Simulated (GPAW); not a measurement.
# Near-edge structure at the O K edge of NaTeH6O6F (R3), part 3 of 3

What does one-electron theory with a core hole give for the O K edge of NaTeH6O6F (R3)?

GPAW 26.7.0; X-ray absorption from dipole matrix elements to empty bands, plane-wave PAW LDA.

So far. Step 4 (Spectrum with FCH, O atom 4): Main maxima below 24 eV (height): 0.5 eV (1.94), 5.1 eV (1.76), 7.6 eV (2.59) and 23.2 eV (0.85). A K edge sees empty p states on the absorber. Step 4 (Spectrum with FCH, O atom 4): The hole costs E(hole) − E(ground) = 532.40 eV, and the lowest empty level of the hole cell on the spectrum's mesh lies at 2.42 eV, which puts the zero at 534.82 eV.

### Step 5. Spectrum with FCH, O atom 7

The holes are 5.7 Å apart. The excited electron is left out and a uniform background balances the charge. After the field has converged, empty bands are computed with the density fixed and the dipole matrix elements are summed.

The absorber has 1 H at 1.00 Å, 1 Te at 1.95 Å and 1 Na at 2.39 Å (distorted trigonal planar, site symmetry 1).

File xas.py:

```python
import numpy as np
from ase import Atoms
from ase.parallel import parprint, paropen
from gpaw import GPAW, PW, FermiDirac, Mixer, MixerDif, setup_paths
from gpaw.test import gen
setup_paths.insert(0, '.')
gen('O', name='fch1s', xcname='LDA', corehole=(1, 0, 1), write_xml=True)
from gpaw.mpi import world
world.barrier()

atoms = Atoms('TeNaFO6H6',
    cell=[[0, -3.52381808, 4.49186429],
     [3.05171598, 1.76190904, 4.49186429],
     [-3.05171598, 1.76190904, 4.49186429]],
    scaled_positions=[[0.997182, 0.997182, 0.997182],
     [0.623782, 0.623782, 0.623782],
     [0.443863, 0.443863, 0.443863],
     [0.366075, 0.842299, 0.028994],
     [0.028994, 0.366075, 0.842299],
     [0.842299, 0.028994, 0.366075],
     [0.64306, 0.176437, 0.935205],
     [0.935205, 0.64306, 0.176437],
     [0.176437, 0.935205, 0.64306],
     [0.382191, 0.679367, 0.20118],
     [0.20118, 0.382191, 0.679367],
     [0.679367, 0.20118, 0.382191],
     [0.54478, 0.044963, 0.983524],
     [0.983524, 0.54478, 0.044963],
     [0.044963, 0.983524, 0.54478]],
    pbc=True)
atoms.calc = calc = GPAW(legacy_gpaw=True, mode=PW(500, force_complex_dtype=True), xc='LDA', setups={6: 'fch1s'},
    kpts={'size': (4, 4, 4), 'gamma': True}, occupations=FermiDirac(0.02),
    charge=0, mixer=Mixer(0.1, 5, 50), maxiter=150,
    convergence={'density': 0.0001, 'eigenstates': 1e-6}, txt='scf.txt')
energy = atoms.get_potential_energy() + calc.get_reference_energy()
ef = calc.get_fermi_level()
out = dict(energy=energy, fermi=ef, forces=atoms.get_forces().tolist())
parprint(f'all-electron energy {energy:.4f} eV, Fermi level {ef:.4f} eV')
ev = np.array([[calc.get_eigenvalues(k, s) for k in range(len(calc.get_ibz_k_points()))] for s in range(calc.get_number_of_spins())])
out['homo'], out['lumo'], out['counts'] = ev[ev < ef].max(), ev[ev > ef].min(), sorted(set((ev < ef).sum((0, 2)).tolist()))
out['filled'] = (ev[:, 0] < ef).sum(1).tolist()

from ase.units import Ha
from gpaw.xas import dipole_matrix_elements
nb = int(calc.get_number_of_electrons() / 2) + 89
top, nb = nb, nb + 8 + nb // 12
nscf = calc.fixed_density(kpts={'size': (4, 4, 4), 'gamma': True}, nbands=nb,
    convergence={'bands': top, 'eigenstates': 5e-3}, maxiter=60, txt='nscf.txt')
cell = atoms.cell.array
ops = [cell.T @ U.T @ np.linalg.inv(cell.T) for U in nscf.wfs.kd.symmetry.op_scc]
filled = [31]  # bands filled in the ground state, by spin
E = np.arange(-6, 34, 0.1)
fwhm = np.interp(E, [4, 25], [0.9, 3.5])
Y, X, zero, highest = 0, 0, 1e9, 1e9
for spin in range(nscf.get_number_of_spins()):
    wfs = nscf.wfs
    mine = wfs.bd.get_slice()  # this rank's bands
    A = dipole_matrix_elements(wfs.setups[6])
    eps = np.zeros((wfs.kd.nibzkpts, nb))
    d = np.zeros((3, A.shape[1], wfs.kd.nibzkpts, nb), complex)
    for kpt in wfs.kpt_u:
        if kpt.s == spin and 6 in kpt.P_ani:
            eps[kpt.k, mine] = kpt.eps_n * Ha
            d[:, :, kpt.k, mine] = (kpt.weight * wfs.nspins / 2) ** 0.5 * np.inner(A, kpt.P_ani[6])
    world.sum(eps)
    world.sum(d)
    T = np.einsum('amkn,bmkn->abkn', d, d.conj()).real
    T = sum(np.einsum('ai,ijkn,bj->abkn', R, T, R) for R in ops) / len(ops)
    empty = np.ones_like(eps, bool) & (np.arange(nb) >= filled[spin])
    zero, highest = min(zero, eps[empty].min()), min(highest, eps[:, top - 1].min())
    lines = [(eps, T, empty)] if spin == 0 else lines + [(eps, T, empty)]
for eps, T, empty in lines:
    f = np.einsum('aakn->akn', T).reshape(3, -1)
    x = eps.ravel() - zero
    w = np.interp(x, E, fwhm) / 2.35482
    g = np.exp(-0.5 * ((E[:, None] - x) / w) ** 2) / (w * (2 * np.pi) ** 0.5)
    Y = Y + (f * empty.ravel()) @ g.T
    X = X + (f * ~empty.ravel()) @ g.T
out.update(E=E.round(2).tolist(), xas=Y.tolist(), xes=X.tolist(), zero=zero, valid=highest - zero, nk=len(eps), nb=nb)
for i in range(0, len(E), 10):
    parprint(f'{E[i]:7.2f}', *(f'{v:10.3e}' for v in Y[:, i]))
import json
with paropen('out.json', 'w') as f:
    json.dump(out, f)
```

Command:

```console
$ OMP_NUM_THREADS=1 mpirun -n 4 gpaw python xas.py
```

Numbers of over 12 decimals in the logs are rounded to 6 here.

The log of the run:

```text
Input parameters:
  convergence: {density: 0.0001,
                eigenstates: 1e-06}
  kpts: {gamma: True,
         size: (4, 4, 4)}
  maxiter: 150
  mixer: {backend: pulay,
          beta: 0.1,
          method: separate,
          nmaxold: 5,
          weight: 50}
  mode: {ecut: 500.0,
         force_complex_dtype: True,
         name: pw}
  occupations: {fixmagmom: False,
                name: fermi-dirac,
[...]
*p    :    -0.067100
*d    :     0.000000
--------------------------------

Diagonalizing with gridspacing h=0.050

state   all-electron     PAW
-------------------------------
2s:      -1.594915    -1.596334
2p:      -1.067100    -1.073375
*d:                   -0.060686
*f:                   -0.013559
-------------------------------
all-electron energy -203524.0287 eV, Fermi level 0.1930 eV
[...]
32.00  5.659e-05  5.257e-05  5.822e-05
  33.00  5.495e-05  5.188e-05  5.799e-05
[key lines of the parts left out:]
Converged after 14 iterations.
Dipole moment: (-0.372002, -0.259980, 1.195792) |e|*Ang
Free energy:    -99.309776
Fermi level: 0.19298
```

Run time: 65 s. Hardware: 4 MPI ranks of Intel Xeon Platinum 8488C (Sapphire Rapids), shared host; peak memory 0.44 GiB; 4.3 min of CPU time.

The O K spectrum, O atom 7, full core hole (charged cell) (energy from the lowest empty level; intensity scaled to a mean of 1 over the first 20 eV; polarised curves are means over the symmetry-equivalent atoms):

```
E (eV)  isotropic  ε ⊥ c  ε ∥ c
  -2.0       0.00   0.00   0.00
  -1.5       0.00   0.00   0.00
  -1.0       0.00   0.00   0.00
  -0.5       0.07   0.08   0.05
   0.0       0.75   0.85   0.55
   0.5       1.81   2.02   1.39
   1.0       0.89   0.98   0.70
   1.5       0.08   0.09   0.07
   2.0       0.00   0.00   0.00
   2.5       0.00   0.00   0.00
   3.0       0.03   0.03   0.02
   3.5       0.38   0.38   0.38
   4.0       1.42   1.36   1.53
   4.5       1.91   1.86   2.00
   5.0       1.78   1.85   1.65
   5.5       1.48   1.35   1.76
   6.0       1.48   1.07   2.31
   6.5       1.78   1.23   2.87
   7.0       2.28   1.67   3.50
   7.5       2.56   1.99   3.69
   8.0       2.41   1.96   3.30
   8.5       2.02   1.68   2.70
   9.0       1.53   1.26   2.07
   9.5       1.11   0.89   1.55
  10.0       0.85   0.68   1.20
  10.5       0.75   0.63   0.98
  11.0       0.74   0.69   0.84
  11.5       0.76   0.77   0.75
  12.0       0.80   0.84   0.72
  12.5       0.82   0.86   0.74
  13.0       0.80   0.84   0.73
  13.5       0.74   0.77   0.68
  14.0       0.67   0.70   0.61
  14.5       0.62   0.66   0.55
  15.0       0.62   0.66   0.54
  15.5       0.64   0.68   0.56
  16.0       0.65   0.68   0.60
  16.5       0.66   0.68   0.63
  17.0       0.67   0.68   0.64
  17.5       0.67   0.68   0.65
  18.0       0.67   0.69   0.65
  18.5       0.68   0.69   0.66
  19.0       0.68   0.68   0.67
  19.5       0.68   0.68   0.68
  20.0       0.70   0.69   0.70
  20.5       0.72   0.72   0.71
  21.0       0.75   0.77   0.73
  21.5       0.79   0.81   0.73
  22.0       0.81   0.85   0.74
  22.5       0.83   0.88   0.73
  23.0       0.83   0.88   0.72
  23.5       0.82   0.87   0.70
  24.0       0.80   0.85   0.68
  24.5       0.78   0.83   0.66
  25.0       0.77   0.82   0.66
  25.5       0.77   0.81   0.68
  26.0       0.78   0.82   0.71
  26.5       0.80   0.83   0.74
  27.0       0.82   0.84   0.77
  27.5       0.83   0.85   0.80
  28.0       0.84   0.85   0.82
  28.5       0.85   0.85   0.84
  29.0       0.85   0.85   0.85
  29.5       0.85   0.84   0.86
  30.0       0.85   0.84   0.86
  30.5       0.85   0.84   0.87
  31.0       0.85   0.84   0.88
  31.5       0.86   0.84   0.89
  32.0       0.86   0.84   0.89
```

Main maxima below 24 eV (height): 0.5 eV (1.81), 4.6 eV (1.91), 7.6 eV (2.56), 12.6 eV (0.82) and 22.7 eV (0.83). 

The hole costs E(hole) − E(ground) = 532.29 eV, and the lowest empty level of the hole cell on the spectrum's mesh lies at 2.47 eV, which puts the zero at 534.75 eV. With the free-atom term of -8.83 eV for this edge, the photon energy is 525.92 eV.

### Step 6. Site by site

```
atom                                                                                   surroundings  onset shift (eV)  energy of the highest intensity below 16 eV
   4         1 H at 1.03 Å, 1 H at 1.72 Å and 1 Te at 1.96 Å (distorted pyramidal, site symmetry 1)             +0.00                                          7.6
   7  1 H at 1.00 Å, 1 Te at 1.95 Å and 1 Na at 2.39 Å (distorted trigonal planar, site symmetry 1)             -0.07                                          7.6
```

On one energy scale, from the first site's zero:

```
E (eV)  atom 4  atom 7
  -2.0    0.00    0.00
  -1.0    0.00    0.00
   0.0    0.80    0.92
   1.0    0.95    0.72
   2.0    0.00    0.00
   3.0    0.00    0.04
   4.0    0.70    1.53
   5.0    1.76    1.74
   6.0    1.62    1.50
   7.0    2.23    2.34
   8.0    2.47    2.37
   9.0    1.94    1.47
  10.0    1.63    0.83
  11.0    1.21    0.74
  12.0    0.74    0.80
  13.0    0.58    0.80
  14.0    0.44    0.66
  15.0    0.39    0.62
  16.0    0.46    0.65
  17.0    0.54    0.67
  18.0    0.60    0.67
  19.0    0.62    0.68
  20.0    0.63    0.70
  21.0    0.70    0.76
  22.0    0.80    0.82
  23.0    0.85    0.83
  24.0    0.83    0.79
  25.0    0.79    0.77
  26.0    0.74    0.78
  27.0    0.72    0.82
  28.0    0.70    0.84
  29.0    0.69    0.85
  30.0    0.70    0.85
  31.0    0.72    0.85
  32.0    0.75    0.86
```

### Step 7. Results

```yaml
absorber_and_edge: O K, atom 4 of the ground-state input (counted from 1)
surroundings: 1 H at 1.03 Å, 1 H at 1.72 Å and 1 Te at 1.96 Å (distorted pyramidal, site symmetry 1)
highest_intensity_below_16_ev: 7.6 eV above the zero, height 2.59
photon_energy_of_the_zero_with_the_added_terms: 526.0 eV (raw 534.8 eV; LDA puts this hole about 4 eV below PBE, itself good to a few eV)
```

**Reading.** The O K edge of atom 4, with 1 H at 1.03 Å, 1 H at 1.72 Å and 1 Te at 1.96 Å (distorted pyramidal, site symmetry 1), has its highest intensity of the first 16 eV at 7.6 eV above the zero, near 534 eV in photon energy (LDA puts this hole about 4 eV below PBE, itself good to a few eV), 2.6 times the mean level of the first 20 eV (Gaussian full width 0.9 eV up to 4 eV, rising linearly to 3.5 eV at 25 eV). The O K spectra of the 2 sites differ in shape by up to 22 % r.m.s. after the best shift, and their zeros spread over 0.07 eV. At the O K edge of atom 4 polarisation matters most near 7.0 eV, where the curves differ by 1.0 on this scale. The holes are only 5.7 Å apart, so the shape is probably not converged with cell size; no larger cell was run here. The mesh is coarse (0.32 Å⁻¹ between points), so small maxima may be mesh ripples. Lifetime broadening is put in by hand, and intensities beyond about 20 eV depend on it and on the partial waves. The structure is a computed Materials Project entry and may be a hypothetical form.

[Banner, clock and machine lines of the logs are left out without a mark of their own.]

[Logs are printed without paths, hosts, clocks, repeated set-up lines and the standing remarks that a program may print on its own settings, such as how far it seeks lower states.]

[Hosts, paths, dates, database ids (printed as entryN), source tags and the programs' standing remarks are cut or masked in the printed files.]

[Lists of maxima count a maximum above −3 eV only where it reaches 4 % of the highest in the window and stands out from its surroundings by 2 % of it (1.5 % where it reaches 55 %); shoulders and weaker maxima are passed over, and of the rest the first, up to two pre-edge ones and the few strongest are named.]
